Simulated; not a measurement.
# InSbSe3 (model structure): second-harmonic generation and kin

How strongly does InSbSe3 (model structure) double the frequency of light? The cell was made here by substitution or stacking, whether or not such a phase is known.

Calculated with an electronic-structure code; DFT, PBE, plane-wave PAW, default files, scalar-relativistic, independent-particle optical response without local fields.

## 1. Starting point

The cell holds 5 atoms: 1 Sb, 1 In and 3 Se. Cell: a = 4.069 Å, b = 4.069 Å, c = 37.045 Å, α = 90.0°, β = 90.0°, γ = 60.0°. All Bi replaced by Sb in a single layer of InBiSe3. Vacuum lies along c. The height across the vacuum is the one that the program set for its solve, not the one typed.

As a file:

```cif
data_structure
_symmetry_space_group_name_H-M 'P 1'
_symmetry_Int_Tables_number 1
_cell_length_a 4.0692
_cell_length_b 4.0692
_cell_length_c 37.0453
_cell_angle_alpha 90.000
_cell_angle_beta 90.000
_cell_angle_gamma 60.000
_cell_volume 531.24
loop_
_atom_site_label
_atom_site_type_symbol
_atom_site_fract_x
_atom_site_fract_y
_atom_site_fract_z
_atom_site_occupancy
Sb1 Sb 0.33333 0.33333 0.25946 1
In2 In 0.66667 0.66667 0.36110 1
Se3 Se 0.00000 0.00000 0.31266 1
Se4 Se 0.66667 0.66667 0.21708 1
Se5 Se 0.33333 0.33333 0.39585 1
```

## 2. Relaxation

The structure was built or cut out here, so it is relaxed before any spectrum is computed.

This step: DFT, PBE, plane-wave PAW, default files, scalar-relativistic, relaxation.

The input, input.yaml:

```yaml
crystal:
  lattice:
    - [4.06922514, 0.0, 0.0]
    - [2.03461258, 3.52405235, 0.0]
    - [0.0, 0.0, 22.70622217]
  atoms:
    - { symbol: Sb, position: [0.33333333, 0.33333333, 0.4233143] }
    - { symbol: In, position: [0.66666667, 0.66666667, 0.58913336] }
    - { symbol: Se, position: [0.0, 0.0, 0.51010379] }
    - { symbol: Se, position: [0.66666667, 0.66666667, 0.35416657] }
    - { symbol: Se, position: [0.33333333, 0.33333333, 0.64583343] }
  periodic: [true, true, false]
kpoints:
  mp_grid: { grid: [8, 8, 1] }
scf:
  occupations: { method: fermi_dirac, width: 0.05 }
hamiltonian:
  xc: pbe
  pseudopotentials: { kind: paw }
output:
  forces: true
  stress: true
relax:
  f_tol: 0.02
  max_steps: 50
  cell: {}
```

On the command line:

```bash
> dft run input.yaml --threads 4 --pin off --max-ram 8192MiB --backend cpu --events-out ev --progress --plain --runs-dir out
```

Numbers of over 12 decimals in the logs are rounded to 6 here.

The program printed:

```text
[...]
cell:  # Å, volume = 527.5324 Å³
    - [4.055017, -5.753343958795625e-9, 0]
    - [2.027509, 3.511748, 0]
    - [0, 0, 37.045305]
  atoms:
    - { symbol: Sb, position: [0.333333, 0.333333, 0.259895] }
    - { symbol: In, position: [0.666667, 0.666667, 0.360612] }
    - { symbol: Se, position: [0, -6.514916595583251e-19, 0.310984] }
    - { symbol: Se, position: [0.666667, 0.666667, 0.218285] }
    - { symbol: Se, position: [0.333333, 0.333333, 0.396376] }
[key lines of the parts left out:]
SCF converged after 8 iterations
Free energy (F): -28491.470434 eV
Fermi energy:    -5.232213 eV
P = ½ c Tr σ = -0.0312 N/m
```

Wall time 28 s (4 threads of Intel Xeon Platinum 8175M at 2.50GHz (Skylake/Cascade Lake), shared host); peak memory 1.1 GiB.

With the open boundary the program solves in a cell lengthened to 37.0 Å along the normal; volumes below are of that cell.

Step by step:

```
step  energy less that of the first step (eV)  largest force component (eV/Å)  volume (Å³)
   1                                   0.0000                          0.3748       531.24
   2                                   0.0164                          0.4592       526.41
   3                                  -0.0224                          0.0299       528.27
   4                                  -0.0226                          0.0107       527.53
  5*                                  -0.0225                          0.0106       527.53
```

Relaxation steps marked * repeat the geometry before them on a plane-wave basis chosen anew for their cell, so energy and pressure can jump there. Relaxation step 2 was tried and not accepted.

Forces are held to the 6 operations that the run works with; a distortion that breaks them can't arise in this run.

```
cell as run  before  after  change
      a (Å)   4.069  4.055  -0.3 %
      b (Å)   4.069  4.055  -0.3 %
```

The atoms that moved most (Å, along periodic axes as changes of fractional coordinates times the final cell, across vacuum about the mean position):

| atom | dx | dy | dz | length |
| --- | --- | --- | --- | --- |
| Se3 | 0.000 | 0.000 | -0.062 | 0.062 |
| Se4 | 0.000 | 0.000 | 0.045 | 0.045 |
| Se5 | 0.000 | 0.000 | 0.019 | 0.019 |
| In2 | 0.000 | 0.000 | -0.018 | 0.018 |
| Sb1 | 0.000 | 0.000 | 0.016 | 0.016 |

The relaxed structure:

```cif
data_structure
_symmetry_space_group_name_H-M 'P 1'
_symmetry_Int_Tables_number 1
_cell_length_a 4.0550
_cell_length_b 4.0550
_cell_length_c 37.0453
_cell_angle_alpha 90.000
_cell_angle_beta 90.000
_cell_angle_gamma 60.000
_cell_volume 527.53
loop_
_atom_site_label
_atom_site_type_symbol
_atom_site_fract_x
_atom_site_fract_y
_atom_site_fract_z
_atom_site_occupancy
Sb1 Sb 0.33333 0.33333 0.25989 1
In2 In 0.66667 0.66667 0.36061 1
Se3 Se 0.00000 0.00000 0.31098 1
Se4 Se 0.66667 0.66667 0.21828 1
Se5 Se 0.33333 0.33333 0.39638 1
```

The relaxation ends with a largest force component of 0.011 eV/Å.

## 3. Ground state and bands

The self-consistent density comes first; it also tells whether there is a gap, which decides the occupations and the need for a Drude term.

This step: DFT, PBE, plane-wave PAW, default files, scalar-relativistic, ground state.

The input, input.yaml:

```yaml
crystal:
  lattice:
    - [4.0550170625, -5.8e-09, 0.0]
    - [2.0275085363, 3.5117477861, 0.0]
    - [0.0, 0.0, 37.0453050456]
  atoms:
    - { symbol: Sb, position: [0.3333333333, 0.3333333333, 0.2598948098] }
    - { symbol: In, position: [0.6666666667, 0.6666666667, 0.3606115209] }
    - { symbol: Se, position: [0.0, 0.0, 0.3109838436] }
    - { symbol: Se, position: [0.6666666667, 0.6666666667, 0.2182845112] }
    - { symbol: Se, position: [0.3333333333, 0.3333333333, 0.3963757266] }
  periodic: [true, true, false]
kpoints:
  mp_grid: { grid: [8, 8, 1] }
  band_path:
    path:
      - [0.0, 0.0, 0.0]
      - [0.0, -0.5, 0.0]
      - [0.33333333, -0.33333333, 0.0]
      - [0.0, 0.0, 0.0]
    npoints: 20
scf:
  occupations: { method: fermi_dirac, width: 0.05 }
  n_extra_bands: 9
hamiltonian:
  xc: pbe
  pseudopotentials: { kind: paw }
output:
  forces: true
  stress: true
  populations: true
  write_bands: true
```

The program printed:

```text
[...]
Crystal: 5 atoms, lattice volume = 527.532 Å³
Basis set: ecut = 420 eV, 10299 PW (Γ), exchange–correlation on 60×60×500 points (8 copies of the dense FFT grid, shifted against one another)
Bands: 47, of which v1, the nominal top of the filled ones, is band 38 counted from 1 (37 counted from 0)
[...]
k-points: 10 of 64 (time reversal used)
[...]
SCF 1 converged in 10 iterations: F = -28491.470434 eV  dr2 = 1.18e-8
[...]
SCF converged after 10 iterations
Free energy (F): -28491.470434 eV
[...]
Fermi energy:    -5.232248 eV
[...]
```

Wall time 20 s (4 threads); peak memory 1.5 GiB; 79 s of CPU time.

Read-outs, printed or worked out from the files:

```
free energy                  : -28491.4704 eV
Fermi energy                 : -5.232 eV
gap by band count            : 0.7481 eV
electrons                    : 76
symmetry operations          : 6
gap on the path              : 0.7101 eV
least direct gap on the path : 1.232 eV
```

There is a gap, 0.71 eV on the path. The cell is left with forces up to 0.01 eV/Å after its relaxation.

## 4. Spectrum

With the density converged, the vertical transitions are summed over the zone.

This step: DFT, PBE, plane-wave PAW, default files, scalar-relativistic, independent-particle optical response without local fields.

input.yaml, the sections that differ from step 3:

```yaml
kpoints:
  mp_grid: { grid: [8, 8, 1] }
scf:
  occupations: { method: fixed }
output:
  optics:
    e_range: [0, 15]
    de: 0.05
    sigma: 0.05
    nscf_kmesh: { grid: [12, 12, 1] }
    bands: { spectra_wanted_up_to: 15 }
# crystal, hamiltonian: as in step 3
```

The program printed:

```text
[...]
Crystal: 5 atoms, lattice volume = 527.532 Å³
Basis set: ecut = 420 eV, 10299 PW (Γ)
Bands: 46, of which v1, the nominal top of the filled ones, is band 38 counted from 1 (37 counted from 0)
Symmetry: 6 space group operations
[...]
k-points: 10 of 64 (time reversal used)
[...]
SCF iter   1: F=—  HF=-28491.475681 eV  |F-HF|=—  |Δ(HF+E_count)|=         —  Δρ=9.28e-4  dr2=1.35e-2  ethr=1.77e-3  ⟨swp⟩=7.1  Hψ=1732  notcnv=0  defer=56
[...]
SCF iter  12: F=-28491.470477 eV  HF=-28491.470477 eV  |F-HF|=5.82e-11  |Δ(HF+E_count)|=  7.28e-11  Δρ=3.59e-8  dr2=7.98e-12  ethr=1.00e-12  ⟨swp⟩=23.1  Hψ=3091  notcnv=0
SCF 1 converged in 12 iterations: F = -28491.470477 eV  dr2 = 7.98e-12
[...]
NSCF: frozen V_eff on 19 k-points
[...]
output.optics: what the bands over the 132 summed would add to eps1, eps2 and the energy-loss function is held between a lower and an upper bound (6 Lanczos steps). eps1, eps2 and their loss function (loss_summed_bands) are given on every row as the summed bands alone make them. Along an axis, on a row where the two bounds hold the loss function to about 1 % of the greater of itself and 0.5 % of |1/eps|, its cell (loss_completed) is given, with the completed eps1 and eps2 that it is formed of (a cell that is left empty reads nan in the table and null in the record). The two bounds hold it so along every axis on all 301 rows up to 15.000 eV. [rest of the remark cut]
SCF converged after 12 iterations
Free energy (F): -28491.470477 eV
[...]
Internal energy: -28491.470477 eV  (E = F + TS)
E sigma→0 (E₀):  -28491.470477 eV
Fermi energy:    -5.658914 eV
[...]
--- Band table (eV; the first three rows and the last of 10) ---
  k-point 0: bands = [... 34 lower, -6.6988, -6.2322, -6.2322, -6.1426, -4.9109, -3.6197, -3.6168, -3.6168, ... 4 higher]
  k-point 1: bands = [... 34 lower, -6.8060, -6.7480, -6.2662, -5.7095, -4.4050, -3.7707, -3.3687, -2.8511, ... 4 higher]
  k-point 2: bands = [... 34 lower, -7.1604, -6.7086, -6.3698, -6.2034, -4.2512, -3.2822, -2.9407, -2.3720, ... 4 higher]
  k-point 9: bands = [... 34 lower, -7.8160, -7.5679, -6.8807, -5.8666, -4.2746, -2.9039, -2.4027, -1.7227, ... 4 higher]
  ° read free of the cell's end (the report's vacuum.weakly_bound_levels)
```

Elapsed: 2 min, on 4 threads; peak memory 2.2 GiB.

Read-outs, printed or worked out from the files:

* static polarisability along x: 13.19 Å
* onset (0.5 % absorbance, or the direct gap if higher): 1.232 eV
* strongest absorbance peak: 3.091 eV
* peak absorbance: 38.42 %
* least direct gap on the mesh: 1.232 eV
* bands summed: 132
* spectra valid up to: 22.09 eV
* program's estimate of the k-sum error in Im epsilon: 0.08 %
* electrons in the f-sum: 32.04

The absorbance of the free sheet, E ∥ x or y has structure finer than the step of the table below, so its rows give means over 0.5 eV, whole bins alone (the curve runs from 0 to 15 eV). Peaks (eV: height): 1.70: 20.5, 2.45: 21.4, 3.10: 38.3, 3.85: 25.4, 5.40: 17.9, 7.50: 20.7.

The absorbance of the free sheet, E ∥ x or y by photon energy; means over each step:

photon energy (eV), absorbance of the free sheet, E ∥ x or y (%) and a bar from the least value:
```
      0.5        0.0 
      1.0        0.1 
      1.5       11.7 #############
      2.0       14.2 ################
      2.5       16.4 ###################
      3.0       26.6 ##############################
      3.5       22.2 #########################
      4.0       17.9 ####################
      4.5       15.0 #################
      5.0       10.0 ###########
      5.5       12.7 ##############
      6.0       10.0 ###########
      6.5       10.2 ###########
      7.0       13.0 ###############
      7.5       16.6 ###################
      8.0       14.2 ################
      8.5       11.3 #############
      9.0        9.4 ###########
      9.5        8.5 ##########
     10.0        7.9 #########
     10.5        6.9 ########
     11.0        6.7 ########
     11.5        6.3 #######
     12.0        5.6 ######
     12.5        5.1 ######
     13.0        4.6 #####
     13.5        4.2 #####
     14.0        3.9 ####
     14.5        3.3 ####
```

## 5. Second-order susceptibility

The static χ(2) follows from first-order wave functions by the 2n+1 theorem, local fields included.

This step: DFT, PBE, plane-wave PAW, default files, scalar-relativistic, static second-order response by perturbation theory.

Edit input.yaml of step 4 so:

```diff
@@ -19,8 +19,3 @@
   pseudopotentials: { kind: paw }
-output:
-  optics:
-    e_range: [0, 15]
-    de: 0.05
-    sigma: 0.05
-    nscf_kmesh: { grid: [12, 12, 1] }
-    bands: { spectra_wanted_up_to: 15 }
+dielectric:
+  raman: true
```

The program printed:

```text
[...]
Crystal: 5 atoms, lattice volume = 527.532 Å³
Basis set: ecut = 420 eV, 10299 PW (Γ), exchange–correlation on 60×60×500 points (8 copies of the dense FFT grid, shifted against one another)
Bands: 46, of which v1, the nominal top of the filled ones, is band 38 counted from 1 (37 counted from 0)
[...]
k-points: 21 of 64 (irreducible under 2 space group operations, time reversal used)
[...]
SCF 1 converged in 12 iterations: F = -28491.470429 eV  dr2 = 8.16e-11
[...]
DFPT response loops at Γ: preconditioner auto → none (the input reference at scf.mixing.eps_inf says where Resta's filter doesn't serve); β = 0.50; Broyden in place of MSR1
[...]
Bands: 39, of which v1, the nominal top of the filled ones, is band 38 counted from 1 (37 counted from 0)
k-points: 55
[...]
SCF 1 converged in 9 iterations: F = -28491.386774 eV  dr2 = 2.11e-11
[...]
SCF converged after 12 iterations
Free energy (F): -28491.470429 eV
[...]
Fermi energy:    -5.658960 eV
[...]
ε∞ (high-frequency dielectric tensor):
[...]
α∞ (the layer's polarisability for a field applied outside it; Å, Gaussian; ε∞ is over the cell's 37.045 Å):
[...]
solved inside a basis spanned on kpoints, on 10×10×2 k-points transformed towards the longest dipole: ε∞ is read to err by 3.1e-2, Z* by 3.1e-2 e (field_mesh: kpoints solves on kpoints); Z* is corrected for what the basis lacks
[...]
```

It took 17 min on 4 threads; peak memory 4.1 GiB.

Numbers from this step:

* largest chi(2) component at low energy: 178.3 nm pm/V

Static second-order susceptibility; symmetry ties some of these components together, cell value times cell height. Chi2, by row:

```
component  χ(2) (nm·pm/V)
      xxy           178.3
      xxz          -12.55
      yyy          -178.3
      yyz          -12.55
```

## 6. Outcome

| Item | Value |
| --- | --- |
| gap on the path | 0.710 eV |
| least direct gap on the path | 1.23 eV |
| static polarisability along x | 13.2 Å |
| onset (0.5 % absorbance, or the direct gap if higher) | 1.23 eV |
| strongest absorbance peak | 3.09 eV |
| peak absorbance | 38.4 % |
| largest chi(2) component at low energy (second-order susceptibility) | 178 nm pm/V |

**Reading.** The largest component at low energy is 178 nm pm/V. In the base spectrum excitons and phonon-assisted transitions are missing, and so are local fields; PBE gaps are as a rule too small, which pulls the onset down and the polarisability up. In the base run ε includes the program's bounded estimate of what the bands above those summed add. Spin-orbit coupling is left out although heavy atoms are present. In the base run the cell is 37.0 Å high, and the in-plane polarisability is (ε − 1) times that height over 4π; a run in another cell uses its own height.

[Logs are printed without paths, hosts, clocks, repeated set-up lines and the standing remarks that a program may print on its own settings, such as how far it seeks lower states.]

[Hosts, paths, dates, database ids (printed as entryN), source tags and the programs' standing remarks are cut or masked in the printed files.]
